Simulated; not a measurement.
# GaN: hot electrons and the phonons, part 2 of 4

Aim: follow the phonons of GaN as the electron temperature rises. The cell was relaxed beforehand at this level; its volume lies 6.2 % under that of the starting entry.

DFT LDA, scalar-relativistic, plane waves, PAW.

So far. Step 3 (Self-consistent run, smearing width 0.05 eV, width 0.05 …): At this level the gap is 0.60 eV on the k-mesh of the self-consistent run, which can miss the band edges. The relaxed cell has a = 4.181 Å (conventional setting).

## (4) Phonons, smearing width 0.05 eV, width 0.05 eV

The force constants come from the linear response of the density to a displacement.

The input, input.yaml:

```yaml
crystal:
  lattice:
    - [0.0, 2.0905020354, 2.0905020354]
    - [2.0905020354, 0.0, 2.0905020354]
    - [2.0905020354, 2.0905020354, 0.0]
  atoms:
    - { symbol: Ga, position: [0.0, 0.0, 0.0] }
    - { symbol: "N", position: [0.5, 0.5, 0.5] }
kpoints:
  mp_grid: { grid: [14, 14, 14] }
hamiltonian:
  xc: lda
scf:
  occupations: { method: fermi_dirac, width: 0.05 }
  n_extra_bands: 8
output:
  eigenvalues: true
phonons:
  method: dfpt
  qmesh: [2, 2, 2]
  temperatures: { t_max: 1000, t_step: 50 }
  qpath:
    path:
      - [[0.0, 0.0, 0.0], [0.5, 0.0, 0.5], [0.625, 0.25, 0.625]]
      - [[0.375, 0.375, 0.75], [0.0, 0.0, 0.0], [0.5, 0.5, 0.5], [0.5, 0.25, 0.75], [0.5, 0.0, 0.5]]
    npoints: 10
```

Started as:

```sh
$ dft run input.yaml --threads 4 --pin off --max-ram 8192MiB --backend cpu --events-out ev --progress --plain --runs-dir out
```

Numbers of over 12 decimals in the logs are rounded to 6 here.

The program printed:

```text
[...]
Crystal: 2 atoms, lattice volume = 18.272 Å³
Basis set: ecut = 420 eV, 339 PW (Γ), exchange–correlation on 40×40×40 points (8 copies of the dense FFT grid, shifted against one another)
Bands: 17, of which v1, the nominal top of the filled ones, is band 9 counted from 1 (8 counted from 0)
Symmetry: 48 space group operations
k-points: 104 of 2744
[...]
SCF iter   1: F=—  HF=-4081.224305 eV  |F-HF|=—  |Δ(HF+E_count)|=         —  Δρ=1.43e-2  dr2=3.47e-2  ethr=1.77e-3  ⟨swp⟩=4.5  Hψ=8520  notcnv=0  defer=26
[...]
SCF iter   7: F=-4081.213060 eV  HF=-4081.213060 eV  |F-HF|=2.73e-12  |Δ(HF+E_count)|=  8.64e-11  Δρ=1.50e-7  dr2=1.86e-12  ethr=1.00e-12  ⟨swp⟩=7.4  Hψ=9069  notcnv=0
SCF 1 converged in 7 iterations: F = -4081.213060 eV  dr2 = 1.86e-12
[...]
SCF iter   1: F=—  HF=-4081.213060 eV  |F-HF|=—  |Δ(HF+E_count)|=         —  Δρ=2.47e-7  dr2=5.79e-12  ethr=6.52e-9  ⟨swp⟩=3.0  Hψ=13393  notcnv=0
eigensolver tolerance schedule: the retry pair's looser diagonalisation over-reported the residual by 202598.36 of it (diagonalisation noise at 0.74 of the residual, at the tolerance the schedule requests for it); recorded, not acted on — ethr = c·dr2/N_el stays at c = 1.0e-1
[...]
SCF iter   6: F=-4081.213060 eV  HF=-4081.213060 eV  |F-HF|=9.09e-13  |Δ(HF+E_count)|=    0.00e0  Δρ=2.13e-9  dr2=4.36e-16  ethr=1.00e-12  ⟨swp⟩=1.0  Hψ=3952  notcnv=0
SCF 2 converged in 6 iterations: F = -4081.213060 eV  dr2 = 4.36e-16
k-points: 244 of 2744 (irreducible under 8 space group operations, time reversal used)
[...]
SCF iter   3: F=-4081.213058 eV  HF=-4081.213058 eV  |F-HF|=5.00e-12  |Δ(HF+E_count)|=  5.64e-11  Δρ=5.27e-7  dr2=1.61e-11  ethr=1.00e-12  ⟨swp⟩=6.4  Hψ=16636  notcnv=0
SCF 3 converged in 3 iterations: F = -4081.213058 eV  dr2 = 1.61e-11
NSCF: frozen V_eff on 244 k-points
[...]
DFPT response loops at Γ: preconditioner auto → none (the input reference at scf.mixing.eps_inf says where Resta's filter doesn't serve); β = 0.50; Broyden in place of MSR1
[...]
DFPT response loops at q = (0, 0, 0) (fractional): preconditioner auto → Kerker (q_TF=auto, 2.721 Å⁻¹) (partly filled bands, converged f_vac=0.000); β = 1.00, the filter's whole step (`scf.mixing.beta` (0.50) is not read by the response loops under this deck's `scf.mixing.preconditioner`; to damp them name `kerker` or `kerker_dos`, under which they read `scf.mixing.beta`, and type it under 1.00, their step now; both keys bind the ground state too); Broyden in place of MSR1
[...]
SCF converged after 7 iterations
Free energy (F): -4081.213060 eV
[...]
Internal energy: -4081.213045 eV  (E = F + TS)
E sigma→0 (E₀):  -4081.213053 eV
Entropy (-TS):   -0.000015 eV (-0.008 meV/atom)
Fermi energy:    13.779882 eV
[...]
--- Band table (eV; the first three rows and the last of 104) ---
  k-point 0: bands = [... 5 lower, -0.6339, 12.8470, 12.8470, 12.8470, 16.0695, 28.1540, 28.1540, 28.1540, ... 4 higher]
  k-point 1: bands = [... 5 lower, -0.6423, 12.2020, 12.8605, 12.8605, 16.5938, 26.4929, 27.7876, 27.7876, ... 4 higher]
  k-point 2: bands = [... 5 lower, -0.6507, 10.8668, 12.9010, 12.9010, 17.5381, 24.7361, 26.6702, 26.6702, ... 4 higher]
  k-point 103: bands = [... 5 lower, 2.3615, 7.3982, 8.2967, 8.6567, 18.3058, 23.3630, 23.7800, 24.2574, ... 4 higher]
--- Phonons (Γ-DFPT): 2 representative perturbations + reference (Σ response iterations 7) ---
  ASR residual: 8.110e-6 → 0.000e0 eV/Å²; symmetrization residual: 2.376e-6 eV/Å²
  ASR residual per site (eV/Å²): 4.12e-6 8.11e-6
  Γ frequencies (cm⁻¹): 0.00 0.00 0.00 256.15 256.15 256.15
  Unit cell's response to a homogeneous field, on a k mesh of 14×14×14: 1 representative field direction (Σ response iterations 6)
  ε∞ (high-frequency dielectric tensor):
        7.929727    -0.000000    -0.000000
        0.000000     7.929727    -0.000000
       -0.000000     0.000000     7.929727
  ε⁰ (static dielectric tensor): not given — the deck does not say what the cell's rigid motions are, and on a molecule in a box or a wire the rigid rotations would enter the sum over the modes at Γ. For a crystal or a slab, whose only rigid motions are the translations, set phonons.rigid_motions: translations.
  Born effective charges Z* (e; rows j = field, columns β = displacement):
    site 0:
         3.54899   -0.00000    0.00000
         0.00000    3.54899    0.00000
        -0.00000    0.00000    3.54899
    site 1:
        -3.54899    0.00000    0.00000
        -0.00000   -3.54899   -0.00000
         0.00000   -0.00000   -3.54899
  Z* charge neutrality: 2.889e-5 e pre-enforcement
  k-mesh period / interband length: 41.4 Å / 2.30 Å = 18.02 at k = (0.0000, -0.5000, -0.5000), direct gap 3.798 eV — 14 or more, which is no proof of convergence
  optical modes at Γ without the LO–TO term, one row a degenerate level:
      ω (cm⁻¹)  modes    IR ((D/Å)²/amu)
        256.15      3            74.7398
  optical modes at Γ + LO–TO along q̂ = [1.0000, 0.0000, 0.0000]:
      ω (cm⁻¹)  modes    IR ((D/Å)²/amu)
        256.15      2            49.8265
        657.53      1            24.9133
  optical modes at Γ + LO–TO along q̂ = [0.0000, 1.0000, 0.0000]:
      ω (cm⁻¹)  modes    IR ((D/Å)²/amu)
        256.15      2            49.8265
        657.53      1            24.9133
  optical modes at Γ + LO–TO along q̂ = [0.0000, 0.0000, 1.0000]:
      ω (cm⁻¹)  modes    IR ((D/Å)²/amu)
        256.15      2            49.8265
        657.53      1            24.9133
--- Phonons (arbitrary-q DFPT): 3 irreducible q on the 2×2×2 mesh ---
  q = [0.0000, 0.0000, 0.0000] (star 1, of the zone-centre solve; hermiticity 1.69e-6, symmetrization 1.84e-12): -0.00 -0.00 0.00 256.15 256.15 256.15
  q = [0.0000, 0.0000, -0.5000] (star 4, 2 solved perturbations on 744 of 2744 k-point pairs; hermiticity 9.33e-9, symmetrization 4.67e-9): 155.46 155.46 194.43 194.43 378.68 647.10
  q = [0.0000, -0.5000, -0.5000] (star 3, 4 solved perturbations in 1344 linear systems a pass and spin channel, the states on 428 of 2744 k-point pairs; hermiticity 4.54e-7, symmetrization 1.57e-8): 166.64 166.64 257.52 429.99 429.99 587.71
  sum rule: each row above includes the acoustic sum rule's correction from the zone centre's row sums; it moved no ω² by more than (0.40 cm⁻¹)²
  mesh force constants: q→R imaginary residual 1.16e-17; ASR residual 8.110e-6 → 0.000e0 eV/Å²; symmetrization residual 7.105e-15 eV/Å²
  interpolated dispersion: 63 rows × 6 modes
  density of states and harmonic sums: on the 26×26×26 q-mesh, interpolated from the force constants of a 2×2×2 supercell (with the dipole–dipole term)
  largest difference from the sums on the solved wave vectors: F 1.67e-2 eV, S 4.96e-5 and C_V 3.16e-5 eV/K
  zero-point energy: 0.116053 eV/cell   skipped modes (ω ≤ 0): 3   left out of the sums: 2.84e-5 of the cell's modes: C_V's classical limit lies that fraction below 3 k_B per atom; for a crystal, a wire or a layer, F and S can be off by more, and a phonons.interpolated_qmesh denser along its periods is the remedy for the sampling
```

It took 27 s on 4 threads of Arm Neoverse V2, shared host; peak memory 0.81 GiB; 91 s of CPU time.

Numbers from this step:

| Property | Result |
| --- | --- |
| Γ frequencies | 0, 0, 0, 256.1, 256.1, 256.1 cm⁻¹ (negative: imaginary), no LO-TO term |
| ε static absent | rigid_motions_undeclared |
| lowest on path | 0 cm⁻¹ |
| zero point energy | 0.1161 eV/cell |
| point group | m-3m |
| unstable on mesh | no |
| share imaginary | 0 |
| highest frequency | 657.5 cm⁻¹ |
| mean frequency | 312 cm⁻¹ |
| Debye temperature moment2 | 647 K, from the second moment of the spectrum |
| log mean frequency | 275.7 cm⁻¹ |

LO-TO term included. Phonon branches along the path, in cm⁻¹:

```
    point  branch 1  branch 2  branch 3  branch 4  branch 5  branch 6
        Γ         0         0         0       256       256       658
  halfway       148       148       238       327       327       598
        X       167       167       258       430       430       588
  halfway       162       195       256       414       450       571
        U       148       250       250       368       496       525
jump to K       148       250       250       368       496       525
  halfway       114       174       201       274       332       624
        Γ         0         0         0       256       256       658
  halfway       110       110       228       228       262       655
        L       156       156       194       194       379       647
  halfway       152       190       302       327       377       590
        W       204       232       232       423       491       491
  halfway       186       191       253       427       443       556
        X       167       167       258       430       430       588
```

The phonon branches as a text plot (rows in cm⁻¹):

```
    644 |***                     *******************
    616 |   ***                **                   **
    589 |      ********      **                       *        **
    562 |              **   *                          *      *
    534 |                ***                            *   **
    507 |                 *                              * *
    479 |               ** *                             ***
    452 |              *    *                           *   **
    425 |           ****                               * ********
    397 |        ***    *    **
    370 |       *        **    *               ****** * *
    342 |                  *    *             *      * *
    315 |      *             **  *           *        **
    288 |   ***            **  ** **                *   *
    260 |***    ***********  **     ******  *        *      *****
    233 |      *         * **    ****     ***      **    ***
    205 |    **        **    *****         * ******    *******
    178 |        ******         * **      *         *** *    ****
    151 |   *  **      *****     *            **********
    123 |  * **             ***** ***    *  **
     96 |   *                    *         *
     68 | **                      ****  * *
     41 | *                         **   *
     14 |*                           ****
         Γ           X  U|K            Γ         L        W     X
```

Tetrahedra on 26 26 26, mean over bins of 10 cm⁻¹. Table of phonon density of states by wavenumber; read off at these points:

wavenumber (cm⁻¹), phonon density of states (1/cm⁻¹/cell) and a bar:
```
        5     0.0000 
       25     0.0001 
       45     0.0005 #
       55     0.0008 #
       75     0.0015 ##
       95     0.0028 ###
      115     0.0056 ######
      125     0.0111 ############
      145     0.0289 ##############################
      165     0.0257 ###########################
      185     0.0145 ###############
      195     0.0133 ##############
      205     0.0166 #################
      215     0.0160 #################
      235     0.0121 #############
      255     0.0180 ###################
      265     0.0205 #####################
      285     0.0189 ####################
      305     0.0165 #################
      325     0.0162 #################
      335     0.0115 ############
      355     0.0117 ############
      375     0.0088 #########
      395     0.0078 ########
      405     0.0078 ########
      425     0.0066 #######
      445     0.0050 #####
      465     0.0038 ####
      475     0.0030 ###
      495     0.0007 #
      515     0.0014 #
      535     0.0036 ####
      545     0.0047 #####
      565     0.0073 ########
      585     0.0112 ############
      605     0.0084 #########
      615     0.0084 #########
      635     0.0085 #########
      655     0.0028 ###
```

The highest branch reaches 658 cm⁻¹ on this path, at Γ. No branch goes imaginary on this path.

## (5) Ground state, smearing width 0.2 eV, width 0.2 eV

The geometry of step 3 again, with the smearing width changed.

input.yaml, the sections that differ from step 4:

```yaml
scf:
  occupations: { method: fermi_dirac, width: 0.2 }
  n_extra_bands: 8
output:
  forces: true
  stress: true
  eigenvalues: true
  populations: true
# crystal, kpoints, hamiltonian: as in step 4
# phonons: removed
```

The program printed:

```text
[...]
Crystal: 2 atoms, lattice volume = 18.272 Å³
Basis set: ecut = 420 eV, 339 PW (Γ)
Bands: 17, of which v1, the nominal top of the filled ones, is band 9 counted from 1 (8 counted from 0)
Symmetry: 48 space group operations
[...]
k-points: 104 of 2744
[...]
k-point 2: bands = [... 5 lower, -0.6454, 10.8624, 12.8952, 12.8952, 17.5346, 24.7359, 26.6711, 26.6711, ... 4 higher]
  k-point 103: bands = [... 5 lower, 2.3600, 7.3958, 8.2939, 8.6554, 18.3036, 23.3604, 23.7802, 24.2538, ... 4 higher]
--- Löwdin populations: 2 sites ---
  site symbol       q [e]
     0     Ga     12.2204
     1      N      5.7358
  spilling = 0.002430 (of n_electrons = 18.000000)
[key lines of the parts left out:]
SCF converged after 6 iterations
Free energy (F): -4081.215111 eV
Fermi energy:    14.104529 eV
P = ⅓ Tr σ = 0.2612 GPa (2.612 kbar)
```

It took 0.64 s on 4 threads; peak memory 0.29 GiB; 2 s of CPU time.

Against step 3 (now smearing width 0.2 eV and width 0.2 eV), the free energy moves by -1.0 meV an atom and the pressure goes from 0.00 to 0.26 GPa.

## (6) Phonons, smearing width 0.2 eV, width 0.2 eV

The geometry of step 4 again, with the smearing width changed.

input.yaml, the sections that differ from step 5:

```yaml
output:
  eigenvalues: true
phonons:
  method: dfpt
  qmesh: [2, 2, 2]
  temperatures: { t_max: 1000, t_step: 50 }
  qpath:
    path:
      - [[0.0, 0.0, 0.0], [0.5, 0.0, 0.5], [0.625, 0.25, 0.625]]
      - [[0.375, 0.375, 0.75], [0.0, 0.0, 0.0], [0.5, 0.5, 0.5], [0.5, 0.25, 0.75], [0.5, 0.0, 0.5]]
    npoints: 10
# crystal, kpoints, hamiltonian, scf: as in step 5
```

The program printed:

```text
[...]
Crystal: 2 atoms, lattice volume = 18.272 Å³
Basis set: ecut = 420 eV, 339 PW (Γ), exchange–correlation on 40×40×40 points (8 copies of the dense FFT grid, shifted against one another)
Bands: 17, of which v1, the nominal top of the filled ones, is band 9 counted from 1 (8 counted from 0)
Symmetry: 48 space group operations
k-points: 104 of 2744
[...]
optical modes at Γ + LO–TO along q̂ = [0.0000, 1.0000, 0.0000]:
      ω (cm⁻¹)  modes    IR ((D/Å)²/amu)
        257.06      2            49.8265
        657.88      1            24.9133
  optical modes at Γ + LO–TO along q̂ = [0.0000, 0.0000, 1.0000]:
      ω (cm⁻¹)  modes    IR ((D/Å)²/amu)
        257.06      2            49.8265
        657.88      1            24.9133
--- Phonons (arbitrary-q DFPT): 3 irreducible q on the 2×2×2 mesh ---
[...]
interpolated dispersion: 63 rows × 6 modes
[...]
[key lines of the parts left out:]
SCF converged after 7 iterations
Free energy (F): -4081.215112 eV
Fermi energy:    14.104523 eV
```

Wall time 27 s (4 threads); peak memory 0.81 GiB.

Against step 4 (now smearing width 0.2 eV and width 0.2 eV), the free energy moves by -1.0 meV an atom.

## (7) Ground state, smearing width 0.5 eV, width 0.5 eV

Against step 5, at the same geometry, the smearing width changes.

input.yaml, the sections that differ from step 6:

```yaml
scf:
  occupations: { method: fermi_dirac, width: 0.5 }
  n_extra_bands: 8
output:
  forces: true
  stress: true
  eigenvalues: true
  populations: true
# crystal, kpoints, hamiltonian: as in step 6
# phonons: removed
```

Wider smearing eases the sum over k-points of a metal but moves the result away from its zero-temperature value.

The program printed:

```text
[...]
Crystal: 2 atoms, lattice volume = 18.272 Å³
Basis set: ecut = 420 eV, 339 PW (Γ)
Bands: 17, of which v1, the nominal top of the filled ones, is band 9 counted from 1 (8 counted from 0)
Symmetry: 48 space group operations
[...]
k-points: 104 of 2744
[...]
k-point 2: bands = [... 5 lower, -0.6109, 10.8346, 12.8591, 12.8591, 17.5125, 24.7349, 26.6768, 26.6768, ... 4 higher]
  k-point 103: bands = [... 5 lower, 2.3513, 7.3808, 8.2768, 8.6472, 18.2901, 23.3442, 23.7819, 24.2307, ... 4 higher]
--- Löwdin populations: 2 sites ---
  site symbol       q [e]
     0     Ga     12.2344
     1      N      5.7222
  spilling = 0.002409 (of n_electrons = 18.000000)
[key lines of the parts left out:]
SCF converged after 6 iterations
Free energy (F): -4081.256652 eV
Fermi energy:    14.583792 eV
P = ⅓ Tr σ = 2.2952 GPa (22.952 kbar)
```

Wall time 0.65 s (4 threads); peak memory 0.3 GiB; 2 s of CPU time.

Against step 5 (now smearing width 0.5 eV and width 0.5 eV), the free energy moves by -20.8 meV an atom and the pressure goes from 0.26 to 2.30 GPa. At 2.3 GPa the cell is away from the equilibrium volume of this level: left free, it would expand.

(Continued in part 3 of 4.)

[Launcher and loader lines and one remark on files are left out of these logs.]

[Logs are printed without paths, hosts, clocks, repeated set-up lines and the standing remarks that a program may print on its own settings, such as how far it seeks lower states.]

[Hosts, paths, dates, database ids (printed as entryN), source tags and the programs' standing remarks are cut or masked in the printed files.]
